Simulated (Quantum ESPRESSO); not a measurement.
# AlAs (F-43m): phonons by level of theory, part 4 of 4

Aim: how far do the phonons of AlAs (F-43m) hang on the functional and the potentials?

Quantum ESPRESSO 7.5; DFT LDA, scalar-relativistic, plane waves, GBRV ultrasoft pseudopotentials.

So far, highest optical zone-centre mode (no LO-TO term) (cm⁻¹): step 6 (modes with the sum rule) 360; step 11 (PBE GBRV ultrasoft, cell volume +5.3 %) 347.

### Step 14. Relaxing the cell and atoms, PBEsol, GBRV ultrasoft

The potential files change with the level, under the same file names as before.

This step: DFT PBEsol, scalar-relativistic, plane waves, GBRV ultrasoft pseudopotentials (Quantum ESPRESSO 7.5).

relax.in reads:

```
&CONTROL
  calculation   = 'vc-relax'
  prefix        = 'x'
  outdir        = './tmp'
  pseudo_dir    = './pseudo'
  tprnfor       = .true.
  tstress       = .true.
  forc_conv_thr = 2.0d-05
  etot_conv_thr = 1.0d-07
  nstep         = 40
/
&SYSTEM
  ibrav       = 0
  nat         = 2
  ntyp        = 2
  ecutwfc     = 48
  ecutrho     = 288.0
  occupations = 'fixed'
  nbnd        = 6
/
&ELECTRONS
  conv_thr         = 1.0d-11
  mixing_beta      = 0.7
  electron_maxstep = 100
/
&IONS
/
&CELL
  press_conv_thr = 0.2
/
ATOMIC_SPECIES
 Al     26.9815  Al.upf
 As     74.9216  As.upf
CELL_PARAMETERS angstrom
     0.000000000    2.818054961    2.818054961
     2.818054961    0.000000000    2.818054961
     2.818054961    2.818054961    0.000000000
ATOMIC_POSITIONS crystal
 Al     0.000000000   0.000000000   0.000000000
 As     0.250000000   0.250000000   0.250000000
K_POINTS automatic
 8 8 8 0 0 0
```

Run with:

```sh
$ OMP_NUM_THREADS=1 mpirun -n 4 pw.x -nk 4 -in relax.in > relax.out
```

Log:

```text
[banners, grids, parts of the stress and lines that vanish by symmetry left out]
[banner, memory and clock lines left out]
Program PWSCF v.7.5

[...]
kinetic-energy cutoff     =      48.0000  Ry
     charge density cutoff     =     288.0000  Ry
     scf convergence threshold =      1.0E-11
[...]
energy convergence thresh.=      1.0E-07
     force convergence thresh. =      2.0E-05
     press convergence thresh. =      2.0E-01
     Exchange-correlation= SLA  PW   PSX  PSC
                           (   1   4  10   8   0   0   0)
[...]
24 Sym. Ops. (no inversion) found
[...]
number of k points=    29
[...]
End of self-consistent calculation
[...]
highest occupied, lowest unoccupied level (ev):     4.9103    6.2027
!    total energy              =     -46.71001438 Ry
[...]
convergence has been achieved in  10 iterations
[...]
kinetic-energy cutoff     =      48.0000  Ry
     charge density cutoff     =     288.0000  Ry
     scf convergence threshold =      1.0E-13
[...]
press convergence thresh. =      2.0E-01
     Exchange-correlation= SLA  PW   PSX  PSC
                           (   1   4  10   8   0   0   0)
[...]
24 Sym. Ops. (no inversion) found
[...]
number of k points=    29
[...]
End of self-consistent calculation
[...]
highest occupied, lowest unoccupied level (ev):     4.6914    6.0243
!    total energy              =     -46.71042960 Ry
[...]
convergence has been achieved in  13 iterations
[...]
atom    1 type  1   force =     0.00000000    0.00000000    0.00000000
     atom    2 type  2   force =     0.00000000    0.00000000    0.00000000
     Total force =     0.000000     Total SCF correction =     0.000000
[...]
total   stress  (Ry/bohr**3)                   (kbar)     P=       -0.01
[...]
XML data file, charge density, pseudopotentials, collected wavefunctions
```

The job ended after 17 s (4 MPI ranks of Arm Neoverse V1, shared host).

The steps of the relaxation:

```
step  energy less that of the first step (eV)  largest force (eV/Å)  pressure (GPa)  volume (Å³)
   1                                   0.0000                0.0000            1.75        44.76
   2                                  -0.0035                0.0000            1.06        45.16
   3                                  -0.0054                0.0000            0.32        45.60
   4                                  -0.0056                0.0000            0.01        45.80
   5                                  -0.0056                0.0000            0.00        45.80
   6                                  -0.0057                0.0000            0.00        45.80
```

```
conventional cell, symmetrised  before  after  change
                         a (Å)   5.636  5.680  +0.8 %
                         b (Å)   5.636  5.680  +0.8 %
                         c (Å)   5.636  5.680  +0.8 %
              volume (Å³/atom)   22.38  22.90  +2.3 %
```

The relaxed structure:

```cif
data_structure
_symmetry_space_group_name_H-M 'P 1'
_symmetry_Int_Tables_number 1
_cell_length_a 4.0161
_cell_length_b 4.0161
_cell_length_c 4.0161
_cell_angle_alpha 60.000
_cell_angle_beta 60.000
_cell_angle_gamma 60.000
_cell_volume 45.80
loop_
_atom_site_label
_atom_site_type_symbol
_atom_site_fract_x
_atom_site_fract_y
_atom_site_fract_z
_atom_site_occupancy
Al1 Al 0.00000 0.00000 0.00000 1
As2 As 0.25000 0.25000 0.25000 1
```

Read from the output:

* volume per atom: 22.90 Å³
* pressure: -0.001 GPa
* gap on the k-mesh: 1.333 eV

The volume changes by +2.3 % from the cell with which this run began.

### Step 15. Ground state, PBEsol, GBRV ultrasoft

scf.in reads:

```
&CONTROL
  calculation = 'scf'
  prefix      = 'x'
  outdir      = './tmp'
  pseudo_dir  = './pseudo'
  tprnfor     = .true.
  tstress     = .true.
/
&SYSTEM
  ibrav       = 0
  nat         = 2
  ntyp        = 2
  ecutwfc     = 40.0
  ecutrho     = 240.0
  occupations = 'fixed'
  nbnd        = 6
/
&ELECTRONS
  conv_thr         = 1.0d-12
  mixing_beta      = 0.7
  electron_maxstep = 100
/
ATOMIC_SPECIES
 Al     26.9815  Al.upf
 As     74.9216  As.upf
CELL_PARAMETERS angstrom
     0.000000000    2.839830789    2.839830789
     2.839830789    0.000000000    2.839830789
     2.839830789    2.839830789    0.000000000
ATOMIC_POSITIONS crystal
 Al     0.000000000   0.000000000   0.000000000
 As     0.250000000   0.250000000   0.250000000
K_POINTS automatic
 8 8 8 0 0 0
```

Run with:

```sh
$ OMP_NUM_THREADS=1 mpirun -n 4 pw.x -nk 4 -in scf.in > scf.out
```

Log:

```text
[banners, grids, parts of the stress and lines that vanish by symmetry left out]
[banner, memory and clock lines left out]
Program PWSCF v.7.5

[...]
kinetic-energy cutoff     =      40.0000  Ry
     charge density cutoff     =     240.0000  Ry
     scf convergence threshold =      1.0E-12
[...]
Exchange-correlation= SLA  PW   PSX  PSC
                           (   1   4  10   8   0   0   0)
[...]
24 Sym. Ops. (no inversion) found
[...]
number of k points=    29
[...]
End of self-consistent calculation
[...]
highest occupied, lowest unoccupied level (ev):     4.6916    6.0245
!    total energy              =     -46.71038094 Ry
[...]
convergence has been achieved in  11 iterations
[...]
atom    1 type  1   force =    -0.00000000   -0.00000000    0.00000000
     atom    2 type  2   force =    -0.00000000    0.00000000    0.00000000
     Total force =     0.000000     Total SCF correction =     0.000000
[...]
total   stress  (Ry/bohr**3)                   (kbar)     P=       -0.07
[...]
XML data file, charge density, pseudopotentials, collected wavefunctions
```

It took 3 s on 4 MPI ranks.

Read from the output:

```yaml
pressure: -0.007000 GPa
```

### Step 16. Zone-centre response, PBEsol, GBRV ultrasoft

It starts from a fresh copy of the ground state of step 15.

ph.in reads:

```
phonons
&INPUTPH
  prefix = 'x'
  outdir = './tmp'
  fildyn = 'g.dyn'
  tr2_ph = 1.0d-18
  epsil  = .true.
/
0.000000000000 0.000000000000 0.000000000000
```

Run with:

```sh
$ OMP_NUM_THREADS=1 mpirun -n 4 ph.x -nk 4 -in ph.in > ph.out
```

Log:

```text
[banners, grids, parts of the stress and lines that vanish by symmetry left out]
[banner, memory and clock lines left out]
Program PHONON v.7.5

[...]
Exchange-correlation= PBESOL
                           (   1   4  10   8   0   0   0)
[...]
kinetic-energy cut-off    =      40.0000  Ry
     charge density cut-off    =     240.0000  Ry
     convergence threshold     =      1.0E-18
[...]
Exchange-correlation= PBESOL
                           (   1   4  10   8   0   0   0)
[...]
q = (   0.0000000   0.0000000   0.0000000 )
     25 Sym.Ops. (with q -> -q+G )
     G cutoff =  350.1581  (  19579 G-vectors)     FFT grid: ( 40, 40, 40)
     G cutoff =  233.4387  (  10489 G-vectors)  smooth grid: ( 32, 32, 32)
     number of k points=    29
[...]
Mode symmetry, T_d (-43m)  point group:
[...]
Dielectric constant
[...]
End of electric fields calculation
          Dielectric constant in cartesian axis
[...]
Ey  (        0.00000        2.12605        0.00000 )
      Ez  (       -0.00000        0.00000        2.12605 )
           atom    2  As    Mean Z*:       -2.20724
      Ex  (       -2.20724        0.00000        0.00000 )
      Ey  (        0.00000       -2.20724       -0.00000 )
      Ez  (       -0.00000       -0.00000       -2.20724 )
          Effective charges Sum: Mean:       -0.08119
[...]
Effective charges (d Force / dE) in cartesian axis with asr applied:
           atom    1  Al    Mean Z*:        2.16664
[...]
atom    2  As    Mean Z*:       -2.16664
[...]
q = (    0.000000000   0.000000000   0.000000000 )
[...]
freq (    1) =      -0.465860 [THz] =     -15.539410 [cm-1]
     freq (    2) =      -0.465860 [THz] =     -15.539410 [cm-1]
     freq (    3) =      -0.465860 [THz] =     -15.539410 [cm-1]
     freq (    4) =      10.618079 [THz] =     354.181002 [cm-1]
     freq (    5) =      10.618079 [THz] =     354.181002 [cm-1]
     freq (    6) =      10.618079 [THz] =     354.181002 [cm-1]
[...]
Mode symmetry, T_d (-43m)  point group:
     freq (   1-   3) =        -15.5  [cm-1]   --> T_2  G_15 P_4   I+R
     freq (   4-   6) =        354.2  [cm-1]   --> T_2  G_15 P_4   I+R
```

The job ended after 28 s (4 MPI ranks; 1.9 min of CPU time).

This step gave:

```yaml
miss_of_the_charge_sum_rule: 0.08119 e
largest_acoustic_frequency_at_the_zone_centre_before_the_sum_rule: -15.54 cm⁻¹
highest_optical_zone_centre_mode_no_lo_to_term: 354.2 cm⁻¹
lowest_optical_zone_centre_mode: 354.2 cm⁻¹
largest_born_charge_in_size_third_of_the_trace: 2.207 e
```

Born charge (rows field, columns displacement), before the sum rule (e), principal values of the symmetric part by kind of site:

```
atom  atoms with these values    low  middle   high   mean
 Al1                        1   2.13    2.13   2.13   2.13
 As2                        1  -2.21   -2.21  -2.21  -2.21
```

In full for Al1:

```
2.13 0.00 0.00
0.00 2.13 0.00
0.00 0.00 2.13
```

The acoustic modes at Γ come out as far as 15.5 cm⁻¹ from zero, where they should vanish, a sizeable error of basis and grid or of the response kernel of this functional; the Born charges miss their sum rule by 0.081 e, too much: mesh or cutoff is short for the field response.

### Step 17. Zone-centre analysis, PBEsol, GBRV ultrasoft

dynmat.in reads:

```
&INPUT
  fildyn = 'g.dyn'
  asr    = 'simple'
  fileig = 'dynmat.eig'
  lperm  = .true.
/
```

Run with:

```sh
$ dynmat.x -in dynmat.in > dynmat.out
```

Log:

```text
[banners, grids, parts of the stress and lines that vanish by symmetry left out]
[banner, memory and clock lines left out]
Program DYNMAT v.7.5

     Reading Dynamical Matrix from file g.dyn
     ...Force constants read
     ...epsilon and Z* read
     A direction for q was not specified:TO-LO splitting will be absent

     Polarizability (A^3 units)
     multiply by 0.247215 for Clausius-Mossotti correction
        33.297728    0.000000    0.000000
         0.000000   33.297728    0.000000
[...]
IR activities are in (D/A)^2/amu units

# mode   [cm-1]    [THz]      IR
    1     -0.00   -0.0000    0.0000
    2     -0.00   -0.0000    0.0000
    3      0.00    0.0000    0.0000
    4    354.38   10.6241    5.4596
    5    354.38   10.6241    5.4596
    6    354.38   10.6241    5.4596

Electronic dielectric permittivity tensor (relative, adimensional)
[...]
... with zone-center polar mode contributions
[...]
0.000000   12.159419    0.000000
         0.000000    0.000000   12.159419
```

Wall time 0.45 s (1 thread).

Numbers from this step:

```yaml
highest_optical_zone_centre_mode_no_lo_to_term: 354.4 cm⁻¹
lowest_optical_zone_centre_mode: 354.4 cm⁻¹
mean_static_dielectric_constant: 12.16
```

Unit eigenvectors of the mass-weighted matrix after the sum rule; no LO-TO term. The modes at Γ (shares of kinetic energy by element, %):

```
mode  frequency (cm⁻¹)  symmetry  Al %  As %
   1               0.0  acoustic    26    74
   2               0.0  acoustic    26    74
   3               0.0  acoustic    26    74
   4             354.4        T2    74    26
   5             354.4        T2    74    26
   6             354.4        T2    74    26
```

With PBEsol and GBRV ultrasoft the highest optical mode lies at 354 cm⁻¹, -1.6 % from the first level, in a cell 2.3 % larger.

### Step 18. A frozen mode, PBEsol, GBRV ultrasoft

The atoms are moved along one mode, by 0.015 Å at most in any Cartesian component, and the restoring forces give its frequency without the response code: a check of the response kernel of this functional.

frozen.in reads:

```
&CONTROL
  calculation = 'scf'
  prefix      = 'x'
  outdir      = './tmp'
  pseudo_dir  = './pseudo'
  tprnfor     = .true.
/
&SYSTEM
  ibrav       = 0
  nat         = 2
  ntyp        = 2
  ecutwfc     = 40.0
  ecutrho     = 240.0
  occupations = 'fixed'
  nbnd        = 6
/
&ELECTRONS
  conv_thr         = 1.0d-11
  mixing_beta      = 0.7
  electron_maxstep = 100
/
ATOMIC_SPECIES
 Al     26.9815  Al.upf
 As     74.9216  As.upf
CELL_PARAMETERS angstrom
     0.000000000    2.839830789    2.839830789
     2.839830789    0.000000000    2.839830789
     2.839830789    2.839830789    0.000000000
ATOMIC_POSITIONS crystal
 Al     0.002641002  -0.002641002   0.002641002
 As     0.249048883   0.250951117   0.249048883
K_POINTS automatic
 8 8 8 0 0 0
```

Run with:

```sh
$ OMP_NUM_THREADS=1 mpirun -n 4 pw.x -nk 4 -in frozen.in > frozen.out
```

Log:

```text
[banners, grids, parts of the stress and lines that vanish by symmetry left out]
[banner, memory and clock lines left out]
Program PWSCF v.7.5

[...]
kinetic-energy cutoff     =      40.0000  Ry
     charge density cutoff     =     240.0000  Ry
     scf convergence threshold =      1.0E-11
[...]
Exchange-correlation= SLA  PW   PSX  PSC
                           (   1   4  10   8   0   0   0)
[...]
4 Sym. Ops. (no inversion) found
[...]
number of k points=    95
[...]
c_bands:  1 eigenvalues not converged
     c_bands:  1 eigenvalues not converged
[...]
End of self-consistent calculation
[...]
highest occupied, lowest unoccupied level (ev):     4.7475    6.0225
!    total energy              =     -46.71024082 Ry
[...]
convergence has been achieved in   9 iterations
[...]
atom    1 type  1   force =    -0.00000000   -0.00726743    0.00000000
     atom    2 type  2   force =     0.00000000    0.00726743   -0.00000000
     Total force =     0.010278     Total SCF correction =     0.000000

     XML data file, charge density, pseudopotentials, collected wavefunctions
```

The job ended after 4.6 s (4 MPI ranks).

Numbers from this step:

| Quantity | Value |
| --- | --- |
| gap on the k-mesh | 1.275 eV |
| frequency from the forces | 354.3 cm⁻¹ |
| frequency from linear response | 354.4 cm⁻¹ |

The forces give 354.3 cm⁻¹ against 354.4 cm⁻¹ from linear response after the sum rule.

### Step 19. Modes along a direction of q (0 0 1)

dynmat.in reads:

```
&INPUT
  fildyn = 'g.dyn'
  asr    = 'simple'
  fileig = 'dynmat.eig'
  q(1)   = 0.0
  q(2)   = 0.0
  q(3)   = 1.0
/
```

Run with:

```sh
$ dynmat.x -in dynmat.in > dynmat.out
```

Log:

```text
[banner, memory and clock lines left out]
Program DYNMAT v.7.5

     Reading Dynamical Matrix from file g.dyn
     ...Force constants read
     ...epsilon and Z* read

     Polarizability (A^3 units)
     multiply by 0.247215 for Clausius-Mossotti correction
        33.297728    0.000000    0.000000
         0.000000   33.297728    0.000000
         0.000000   -0.000000   33.297728

     IR activities are in (D/A)^2/amu units

# mode   [cm-1]    [THz]      IR
    1     -0.00   -0.0000    0.0000
    2     -0.00   -0.0000    0.0000
    3      0.00    0.0000    0.0000
    4    354.38   10.6241    5.4596
    5    354.38   10.6241    5.4596
    6    388.16   11.6368    5.4596
```

The job ended after 0.46 s (1 thread).

Numbers from this step:

* highest mode moved by the LO-TO term: 388.2 cm⁻¹

Zone-centre frequencies as printed; negative means imaginary. Modes:

```
mode  frequency (cm⁻¹)
   1                 0
   2                 0
   3                 0
   4             354.4
   5             354.4
   6             388.2
```

The field moves one mode, from 354 to 388 cm⁻¹; the others stay.

### Step 20. All levels side by side

Simple sum rule. Levels:

```
functional      potentials  ecutwfc (Ry)  k mesh  volume (Å³/atom)  pressure (GPa)  gap (eV)  optical mode 1 (cm⁻¹)  optical mode 2 (cm⁻¹)  optical mode 3 (cm⁻¹)  mean ε∞  CPU time (s)
       LDA  GBRV ultrasoft            40   8x8x8             22.38           -0.01      1.31                  360.1                  360.1                  360.1    10.08         111.3
       PBE  GBRV ultrasoft            40   8x8x8             23.56           -0.01     1.495                  346.5                  346.5                  346.5    10.14         128.5
    PBEsol  GBRV ultrasoft            40   8x8x8              22.9           -0.01     1.333                  354.4                  354.4                  354.4    10.13         123.6
```

### Step 21. Outcome

```
space group after relaxation                                                            : F-43m
volume per atom                                                                         : 22.4 Å³
gap on the k-mesh                                                                       : 1.31 eV
highest optical zone-centre mode (no LO-TO term)                                        : 360.1 cm⁻¹
highest mode moved by the LO-TO term (probably not converged in the k mesh)             : 393.9 cm⁻¹
mean high-frequency dielectric constant (probably not converged in the k mesh)          : 10.1
largest Born charge in size (third of the trace) (probably not converged in the k mesh) : 2.20 e
mean static dielectric constant (probably not converged in the k mesh)                  : 12.1
imaginary optical modes at the zone centre, first level (no q mesh in this session)     : none
highest listed optical mode, LDA with GBRV ultrasoft                                    : 360.1 cm⁻¹
highest listed optical mode, PBE with GBRV ultrasoft                                    : 346.5 cm⁻¹
highest listed optical mode, PBEsol with GBRV ultrasoft                                 : 354.4 cm⁻¹
```

**Reading.** Counted from their means, the levels span 5.2 % in volume and 3.8 % in the highest listed mode. Levels with a larger cell give a softer mode. At the LDA level the optical modes of AlAs (F-43m) at the zone centre (no LO-TO term) lie at 360 cm⁻¹. Along the directions run, the highest mode that the macroscopic field moves lies at 394 cm⁻¹. Lattice motion raises the mean dielectric constant from 10.08 to 12.07. The Born charges miss their sum rule by 0.083 e, a sign that the k mesh or the cutoff is short for the field response. ε∞, the Born charges and what follows from them are probably not converged in the k mesh. The Lyddane-Sachs-Teller relation holds: (ωLO/ωTO)² is 1.20 and ε₀/ε∞ is 1.20. These are harmonic frequencies at zero temperature: anharmonic shifts and linewidths and thermal expansion are left out.

[Host names and launcher messages were left out of these logs when they were recorded.]

[Logs are printed without paths, hosts, clocks, repeated set-up lines and the standing remarks that a program may print on its own settings, such as how far it seeks lower states.]

[Hosts, paths, dates, database ids (printed as entryN), source tags and the programs' standing remarks are cut or masked in the printed files.]
